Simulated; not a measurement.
**HfN (F-43m): phonon inputs changed**

Wanted: the effect of changed and faulty phonon settings on HfN (F-43m).

Main program and level: unnamed code; DFT PBEsol, scalar-relativistic, plane waves, PAW.

## Step 1: The structure

It takes space group F-43m (No. 216, cubic). The conventional cell has a = 4.867 Å, b = 4.867 Å, c = 4.867 Å, α = 90.00°, β = 90.00°, γ = 90.00°. Nearest to Hf lie 4 N at 2.11 Å. Nearest to N lie 4 Hf at 2.11 Å. Farther neighbours and most contacts between anions are not listed.

## Step 2: Zone-centre response

The cell comes from relaxations at this level that are not shown. The zone centre comes first: it holds the modes that light can see, as far as symmetry allows. No field response is asked, since the mesh shows no gap.

Input file input.yaml:

```yaml
crystal:
  lattice:
    - [0.0, 2.4333767295, 2.4333767295]
    - [2.4333767295, 0.0, 2.4333767295]
    - [2.4333767295, 2.4333767295, 0.0]
  atoms:
    - { symbol: Hf, position: [0.0, 0.0, 0.0] }
    - { symbol: "N", position: [0.75, 0.75, 0.75] }
kpoints:
  mp_grid: { grid: [16, 16, 16] }
hamiltonian:
  xc: pbesol
scf:
  occupations: { method: methfessel_paxton, width: 0.15 }
output:
  eigenvalues: true
phonons:
  method: dfpt
```

The run is started by

```sh
> dft run input.yaml --threads 4 --pin off --max-ram 7168MiB --backend cpu --events-out ev --progress --plain --runs-dir out
```

Numbers of over 12 decimals in the logs are rounded to 6 here.

The program printed:

```text
zone centre: on kpoints.mp_grid the ground state, and the responses unless they are solved on pairs of k-points, stand on 349 of the mesh's 4096 k-points, reduced under 8 symmetry operations, with k and −k counted as one. Each operation leaves every solved displacement unchanged or reverses it
Engine: dft, aarch64-unknown-linux-gnu
Pseudopotentials: kind: paw
Pseudopotential: Hf, paw, valence charge 26, recommended cutoff 420 eV (normal), Hf.paw
Pseudopotential: N, paw, valence charge 5, recommended cutoff 420 eV (normal), N.paw
Functional definition: PBEsol
  exchange = pbesol_x
  correlation = pbesol_c
Crystal: 2 atoms, lattice volume = 28.818 Å³
Basis set: ecut = 420 eV, 537 PW (Γ), exchange–correlation on 48×48×48 points (8 copies of the dense FFT grid, shifted against one another)
Bands: 20, of which v1, the nominal top of the filled ones, is band 16 counted from 1 (15 counted from 0)
Symmetry: 24 space group operations
k-points: 349 of 4096 (irreducible under 8 space group operations, time reversal used)
Non-local potential: Hf, projectors of the file, l = 0: 3, l = 1: 2, l = 2: 2, l = 3: 3
Non-local potential: N, projectors of the file, l = 0: 2, l = 1: 2, l = 2: 1
PAW form: soft (Blöchl's): semilocal exchange-correlation on the pseudo side does not see the compensation charge
PAW frozen core: Hf, regenerated for the run's functional, and the local potential with it (the file was generated under x = pbe(κ = 0.804, μ = 0.219515), c = pbe(β = 0.066725))
PAW frozen core: N, regenerated for the run's functional, and the local potential with it (the file was generated under x = pbe(κ = 0.804, μ = 0.219515), c = pbe(β = 0.066725))
PAW one-centre angular grid: Hf, 590 points (default); XC on 64 Gauss nodes
PAW one-centre angular grid: N, 110 points (default); XC on 64 Gauss nodes
Initial density: superposition of atomic densities (neutral atoms: chi_scale 0, normalization atom), corrected by the library's trained network
Initial wavefunctions: pseudopotential atomic-orbital guess
Functional: x = pbesol(κ = 0.804, μ = 0.123457), c = pbesol(β = 0.046)
SCF iter   1: F=—  HF=-15979.591000 eV  |F-HF|=—  |Δ(HF+E_count)|=         —  Δρ=1.66e-2  dr2=8.41e-2  ethr=1.77e-3  ⟨swp⟩=4.3  Hψ=26962  notcnv=0
preconditioner: auto → Kerker (q_TF=auto, 2.762 Å⁻¹)  [metal: Δε(μ)=0.052 eV  Ē_g=18.374 eV  σ=0.150 eV  W_gap=0.28  n_scr=14 (ndim 8)  ℏωp=37.3 eV  f_vac=0.003  D(μ)=0.53/eV (n_scr^D=0)]
SCF iter   2: F=—  HF=-15979.571499 eV  |F-HF|=—  |Δ(HF+E_count)|=   1.95e-2  S|Δr|=    0.00e0  Δρ=3.28e-3  dr2=3.11e-3  ethr=2.71e-4  ⟨swp⟩=1.5  Hψ=10101  notcnv=0  defer=33
preconditioner: auto → none  [insulator: Δε(μ)=0.103 eV  Ē_g=18.375 eV  σ=0.150 eV  W_gap=0.54  n_scr=14 (ndim 8)  ℏωp=37.3 eV  f_vac=0.006  D(μ)=0.55/eV (n_scr^D=0)  ε∞_Penn≈5.1]
SCF iter   3: F=—  HF=-15979.571286 eV  |F-HF|=—  |Δ(HF+E_count)|=   2.13e-4  S|Δr|=    0.00e0  Δρ=1.16e-3  dr2=1.85e-4  ethr=1.00e-5  ⟨swp⟩=2.4  Hψ=10727  notcnv=0  defer=33
SCF iter   4: F=—  HF=-15979.571392 eV  |F-HF|=—  |Δ(HF+E_count)|=   1.06e-4  S|Δr|=    0.00e0  Δρ=4.38e-4  dr2=3.17e-5  ethr=5.95e-7  ⟨swp⟩=2.0  Hψ=12342  notcnv=0  defer=33
SCF iter   5: F=—  HF=-15979.571372 eV  |F-HF|=—  |Δ(HF+E_count)|=   1.99e-5  S|Δr|=    0.00e0  Δρ=7.53e-5  dr2=8.32e-7  ethr=1.02e-7  ⟨swp⟩=2.0  Hψ=12334  notcnv=0  defer=33
SCF iter   6: F=—  HF=-15979.571371 eV  |F-HF|=—  |Δ(HF+E_count)|=   1.91e-6  S|Δr|=    0.00e0  Δρ=1.24e-5  dr2=2.82e-8  ethr=2.69e-9  ⟨swp⟩=2.0  Hψ=10994  notcnv=0  defer=33
SCF iter   7: F=—  HF=-15979.571371 eV  |F-HF|=—  |Δ(HF+E_count)|=   1.08e-8  S|Δr|=    0.00e0  Δρ=2.72e-6  dr2=1.15e-9  ethr=9.09e-11  ⟨swp⟩=2.0  Hψ=12017  notcnv=0  defer=33
SCF iter   8: F=—  HF=-15979.571371 eV  |F-HF|=—  |Δ(HF+E_count)|=  6.88e-10  S|Δr|=    0.00e0  Δρ=3.45e-7  dr2=2.54e-11  ethr=3.70e-12  ⟨swp⟩=2.0  Hψ=12038  notcnv=0  defer=33
SCF iter   9: F=-15979.571371 eV  HF=-15979.571371 eV  |F-HF|=0.00e0  |Δ(HF+E_count)|=  3.64e-12  S|Δr|=    0.00e0  Δρ=2.87e-8  dr2=1.46e-13  ethr=1.00e-12  ⟨swp⟩=6.2  Hψ=31969  notcnv=0
SCF 1 converged in 9 iterations: F = -15979.571371 eV  dr2 = 1.46e-13
  greatest PAW one-centre occupation: 0.998 electrons in one spin orbital (limit 2), on the Hf atom at site 0 (counted from 0), in its partial waves of l = 3
DFPT response loops at Γ: preconditioner auto → Kerker (q_TF=auto, 2.762 Å⁻¹) (partly filled bands, converged f_vac=0.009); β = 1.00, the filter's whole step (`scf.mixing.beta` (0.50) is not read by the response loops under this deck's `scf.mixing.preconditioner`; to damp them name `kerker` or `kerker_dos`, under which they read `scf.mixing.beta`, and type it under 1.00, their step now; both keys bind the ground state too); Broyden in place of MSR1
SCF converged after 9 iterations
Stability not checked: this state was not tested for a lower state beside it, because cold or Methfessel-Paxton smearing, or corrected tetrahedra, fill the levels in a way that the test cannot read (fill_not_monotonic; see scf.lower_state_search)
Free energy (F): -15979.571371 eV
Harris-Foulkes:  -15979.571371 eV  (|F-HF|=0.00e0)
Internal energy: -15979.572018 eV  (E = F + TS)
E sigma→0 (E₀):  -15979.571532 eV
Entropy (-TS):   0.000647 eV (0.324 meV/atom)
Fermi energy:    18.194681 eV
--- Per-component energies (eV) ---
  E_band       = 18.214336
  E_kinetic    = 554.712552
  E_local      = -5583.721058  (includes V_loc(G=0)·N_el)
  E_nonlocal   = -1191.949009
  E_hartree    = 2590.931399
  E_xc         = -357.461641
  E_vxc        = -342.335757  (∫ρ·V_xc dr)
  E_paw        = -6930.166171  (= ΣΔE_a)
  E_vpaw       = 1399.644700  (= ΣTr[D̂ρ^β])
  E_aug_tail   = 0.000091  (compensation charges beyond the density's cutoff)
  E_ewald      = -5063.197372
  E_core_change = 1.279190  (= ΣΔE_core)
  E_smearing   = 0.000647  (= −TS)
  E_closure    = 0.000000  (closes the sum)
  Σ components = -15979.571371   (vs F -15979.571371, Δ=0.00e0)
--- Band table (eV; the first three rows and the last of 349) ---
  k-point 0: bands = [... 12 lower, 12.6252, 12.6252, 12.6252, 17.5887, 20.4499, 20.4499, 24.9536, 24.9536]
  k-point 1: bands = [... 12 lower, 12.5318, 12.6560, 12.6560, 17.8074, 20.3768, 20.3768, 24.8402, 25.0603]
  k-point 2: bands = [... 12 lower, 12.3199, 12.7415, 12.7415, 18.3773, 20.2126, 20.2126, 24.5564, 25.2930]
  k-point 348: bands = [... 12 lower, 12.4191, 13.0512, 14.6112, 16.8741, 19.5964, 21.8830, 23.4017, 24.9722]
--- Phonons (Γ-DFPT): 2 representative perturbations + reference, on 349 of 4096 k-points (Σ response iterations 6) ---
  k mesh reduced under 8 symmetry operations, with k and −k counted as one. Each operation leaves every solved displacement unchanged or reverses it
  ASR residual: 2.191e-5 → 0.000e0 eV/Å²; symmetrization residual: 9.594e-7 eV/Å²
  ASR residual per site (eV/Å²): 2.00e-5 2.19e-5
  Γ frequencies (cm⁻¹): 0.00 0.00 0.00 523.74 523.74 523.74
  non-analytic LO–TO correction: not included (Born effective charges unavailable; polar crystals: no LO–TO splitting at Γ)
```

Wall time 17 s (4 threads of Arm Neoverse V2, shared host); peak memory 0.85 GiB; 62 s of CPU time.

This step gave:

* volume per atom: 14.41 Å³
* gap on the k-mesh: 0 eV
* sum-rule residual before enforcement: 2.19e-5 eV/Å²
* point group: -43m
* highest optical mode at the zone centre (no LO-TO term): 523.7 cm⁻¹
* lowest optical zone-centre mode: 523.7 cm⁻¹

Patterns of degenerate modes are one choice out of their space. Modes at Γ, with each element's share of the kinetic energy:

```
mode  frequency (cm⁻¹)  symmetry  Hf %  N %
   1               0.0  acoustic    93    7
   2               0.0  acoustic    93    7
   3               0.0  acoustic    93    7
   4             523.7        T2     7   93
   5             523.7        T2     7   93
   6             523.7        T2     7   93
```

Displacements in mode 4 (523.7 cm⁻¹), the largest set to 1:
```
Hf1  0.00 -0.08  0.00
N2   0.00  1.00  0.01
```

Before it was imposed, the acoustic sum rule was missed by 2.2e-5 eV/Å². Small misses are needed for a sound result but don't prove that mesh and cutoff are converged. The lowest optical mode is real, 524 cm⁻¹.

## Step 3: Phonons on a q mesh

Stability and thermal properties need the whole zone. Linear response on a 4×4×4 q mesh gives force constants as far as a supercell of that size would.

Edit input.yaml of step 2 so:

```diff
@@ -18 +18,8 @@
   method: dfpt
+  qmesh: [4, 4, 4]
+  temperatures: { t_max: 1000, t_step: 50 }
+  qpath:
+    path:
+      - [[0.0, 0.0, 0.0], [-0.5, -0.5, 0.0], [-0.375, -0.375, 0.25]]
+      - [[-0.375, 0.0, 0.375], [0.0, 0.0, 0.0], [0.0, 0.0, 0.5], [-0.5, -0.25, 0.25], [-0.5, -0.5, 0.0]]
+    npoints: 10
```

The program printed:

```text
[...]
Crystal: 2 atoms, lattice volume = 28.818 Å³
Basis set: ecut = 420 eV, 537 PW (Γ), exchange–correlation on 48×48×48 points (8 copies of the dense FFT grid, shifted against one another)
Bands: 20, of which v1, the nominal top of the filled ones, is band 16 counted from 1 (15 counted from 0)
Symmetry: 24 space group operations
k-points: 145 of 4096 (time reversal used)
[...]
SCF iter   1: F=—  HF=-15979.591002 eV  |F-HF|=—  |Δ(HF+E_count)|=         —  Δρ=1.66e-2  dr2=8.41e-2  ethr=1.77e-3  ⟨swp⟩=4.3  Hψ=11227  notcnv=0
[...]
SCF iter   9: F=-15979.571371 eV  HF=-15979.571371 eV  |F-HF|=0.00e0  |Δ(HF+E_count)|=  1.09e-11  S|Δr|=    0.00e0  Δρ=3.10e-8  dr2=1.78e-13  ethr=1.00e-12  ⟨swp⟩=6.5  Hψ=13342  notcnv=0
SCF 1 converged in 9 iterations: F = -15979.571371 eV  dr2 = 1.78e-13
[...]
phonons: the bands overlap, so this run is a metal and interpolates without the dipole-dipole term. If the crystal is really an insulator or semiconductor, its LO-TO splitting is missing
NSCF: frozen V_eff on 145 k-points
[...]
DFPT response loops at q = (0, 0, 0) (fractional): preconditioner auto → Kerker (q_TF=auto, 2.762 Å⁻¹) (partly filled bands, converged f_vac=0.009); β = 1.00, the filter's whole step (`scf.mixing.beta` (0.50) is not read by the response loops under this deck's `scf.mixing.preconditioner`; to damp them name `kerker` or `kerker_dos`, under which they read `scf.mixing.beta`, and type it under 1.00, their step now; both keys bind the ground state too); Broyden in place of MSR1
[...]
phonons.qmesh, q = [0.0000, 0.2500, -0.5000]: its response loops start from zero, take more passes and end by a threshold: the memory limit or budget leaves too little room for the subspace of the ground state's own states beside the solves, or none could be made (phonons.method)
[...]
SCF converged after 9 iterations
[...]
Free energy (F): -15979.571371 eV
[...]
Internal energy: -15979.572018 eV  (E = F + TS)
E sigma→0 (E₀):  -15979.571532 eV
Entropy (-TS):   0.000647 eV (0.324 meV/atom)
Fermi energy:    18.194681 eV
[...]
--- Band table (eV; the first three rows and the last of 145) ---
  k-point 0: bands = [... 12 lower, 12.6252, 12.6252, 12.6252, 17.5887, 20.4499, 20.4499, 24.9536, 24.9536]
  k-point 1: bands = [... 12 lower, 12.5318, 12.6560, 12.6560, 17.8074, 20.3768, 20.3768, 24.8402, 25.0603]
  k-point 2: bands = [... 12 lower, 12.3199, 12.7415, 12.7415, 18.3773, 20.2126, 20.2126, 24.5564, 25.2930]
  k-point 144: bands = [... 12 lower, 12.4191, 13.0512, 14.6112, 16.8741, 19.5964, 21.8830, 23.4017, 24.9722]
--- Phonons (Γ-DFPT): 2 representative perturbations + reference (Σ response iterations 6) ---
  ASR residual: 2.273e-5 → 0.000e0 eV/Å²; symmetrization residual: 9.672e-7 eV/Å²
  ASR residual per site (eV/Å²): 2.14e-5 2.27e-5
  Γ frequencies (cm⁻¹): 0.00 0.00 0.00 523.74 523.74 523.74
--- Phonons (arbitrary-q DFPT): 8 irreducible q on the 4×4×4 mesh ---
  q = [0.0000, 0.0000, 0.0000] (star 1, of the zone-centre solve; hermiticity 1.48e-7, symmetrization 1.39e-12): -0.00 -0.00 0.00 523.74 523.74 523.74
  q = [0.0000, 0.0000, 0.2500] (star 8, 2 solved perturbations on 2176 of 4096 k-point pairs; hermiticity 3.40e-8, symmetrization 6.60e-13): 71.46 71.46 136.54 498.52 513.65 513.65
[...]
q = [0.0000, 0.2500, 0.2500] (star 6, 4 solved perturbations in 3616 linear systems a pass and spin channel, the states on 1160 of 4096 k-point pairs; hermiticity 1.67e-7, symmetrization 4.25e-13): 87.73 87.73 136.69 508.56 508.56 510.69
[...]
sum rule: each row above includes the acoustic sum rule's correction from the zone centre's row sums; it moved no ω² by more than (0.66 cm⁻¹)²
  mesh force constants: q→R imaginary residual 5.13e-18; ASR residual 2.273e-5 → 0.000e0 eV/Å²; symmetrization residual 8.882e-15 eV/Å²
  interpolated dispersion: 62 rows × 6 modes
  density of states and harmonic sums: on the 24×24×24 q-mesh, interpolated from the force constants of a 4×4×4 supercell (no non-analytic term)
  largest difference from the sums on the solved wave vectors: F 1.23e-2 eV, S 1.63e-5 and C_V 4.03e-6 eV/K
  zero-point energy: 0.119513 eV/cell   skipped modes (ω ≤ 0): 3   left out of the sums: 3.62e-5 of the cell's modes: C_V's classical limit lies that fraction below 3 k_B per atom; for a crystal, a wire or a layer, F and S can be off by more, and a phonons.interpolated_qmesh denser along its periods is the remedy for the sampling
```

It took 12 min on 4 threads; peak memory 4.3 GiB; 48 min of CPU time.

This step gave:

| Property | Result |
| --- | --- |
| sum-rule residual before enforcement | 2.27e-5 eV/Å² |
| lowest frequency on the path | 0 cm⁻¹ |
| highest frequency on the path or at a solved wavevector | 613.7 cm⁻¹ |
| mean frequency | 321.3 cm⁻¹ |
| Debye temperature (second moment) | 708 K |
| logarithmic mean frequency | 242.2 cm⁻¹ |
| lowest mode on the q mesh (acoustic modes at Γ apart) | 71.46 cm⁻¹ |
| zero-point energy per atom | 59.76 meV |
| heat capacity at 300 K | 19.67 J/(mol atoms K) |
| vibrational entropy at 300 K | 24.23 J/(mol atoms K) |
| edges of the widest gap between branches, on path and mesh | 196.9, 493.8 cm⁻¹ |

Frequencies (cm⁻¹) solved at each irreducible wavevector; negative means imaginary. Frequencies by wavevector, by row:

```
q in reciprocal lattice units  star  mode 1  mode 2  mode 3  mode 4  mode 5  mode 6
                        0 0 0     1       0       0       0   523.7   523.7   523.7
                     0 0 0.25     8    71.5    71.5   136.5   498.5   513.6   513.6
                     0 0 -0.5     4    98.2    98.2   175.9   512.2   512.2   530.1
                  0 0.25 0.25     6    87.7    87.7   136.7   508.6   508.6   510.7
                  0 0.25 -0.5    24    90.5   110.5   185.4   505.9   513.3   559.8
                 0 0.25 -0.25    12    79.2    97.2   180.9   514.2   519.7   532.2
                  0 -0.5 -0.5     3   121.6   121.6   177.6   504.5   504.5   613.7
              0.25 -0.5 -0.25     6    77.6     136   196.9   503.2   523.8   588.8
```

Symmetry leaves 8 wavevectors to solve. The lowest mode among them, the acoustic zeros apart, lies at q = (0, 0, 0.25) and is real, 71.5 cm⁻¹.

[end of part 1 of 2]

[Logs are printed without paths, hosts, clocks, repeated set-up lines and the standing remarks that a program may print on its own settings, such as how far it seeks lower states.]

[Hosts, paths, dates, database ids (printed as entryN), source tags and the programs' standing remarks are cut or masked in the printed files.]
